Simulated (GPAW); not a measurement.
PtSe2 (P-3m1), treated twice.

Symmetry: P-3m1, No. 164, trigonal system. The conventional cell has a = 3.717 Å, b = 3.717 Å, c = 5.820 Å, α = 90.00°, β = 90.00°, γ = 120.00°. Nearest to Pt lie 6 Se at 2.52 Å. Se has 3 Pt at 2.52 Å nearest. Farther neighbours and most contacts between anions are not listed.

```xyz
3
Lattice="3.7173 0.0000 0.0000 -1.8587 3.2193 0.0000 0.0000 0.0000 5.8201" Properties=species:S:1:pos:R:3 pbc="T T T"
Pt    0.0000    0.0000    0.0000
Se    1.8587    1.0731    4.5083
Se    0.0000    2.1462    1.3118
```

The cell and positions are those that the Materials Project relaxed with its own functionals (PBE, PBE+U or r2SCAN), kept fixed. Spin-orbit coupling is left out unless a run names it.

The first (GPAW, G0W0 on PBE, PAW, 6×6×4 mesh, 158 bands, screening to 100 eV, Godby-Needs plasmon pole) moved the gap on the mesh from 0.72 eV to 1.41 eV.

What gap does the second give (GPAW, G0W0 with rALDA vertex on PBE, PAW, 6×6×4 mesh, 73 bands, screening to 60 eV, Godby-Needs plasmon pole)?

1.26 eV, that is −0.15 eV from the first. 

These stock PAW sets were not made for GW; the filled d or f shell of Se lies in the frozen core, which bears on start and correction.

In the G0W0 with rALDA vertex run levels were corrected at 3 k points alone, so a gap called «on the mesh» is the least over those, and an edge elsewhere would be missed.

Measured cost of this study's runs, whether or not they are used above (GPAW, PBE, PtSe2, 3 atoms, k-mesh 6×6×4, cutoff 450 eV), all on 4 MPI ranks of Arm Neoverse V2, shared host:

| run | bands | screening cutoff | frequencies | wall time |
| --- | --- | --- | --- | --- |
| states at fixed density | 168 | – | – | 21 s |
| GW | 158 | 100 eV | plasmon pole | 12 min |
| GW | 73 | 60 eV | plasmon pole | 2.2 min |

Each time is that of one step. Some steps read the files of earlier runs, which need not all be listed here.

[Paths, hosts, dates, memory and timing lines, banners, echoed tables and standing remarks are left out of the program output.]

[Logs are printed without paths, hosts, clocks, repeated set-up lines and the standing remarks that a program may print on its own settings, such as how far it seeks lower states.]

[Runs of the session that timed out or met a known fault of the program may be left out.]

[Hosts, paths, dates, database ids (printed as entryN), source tags and the programs' standing remarks are cut or masked in the printed files.]
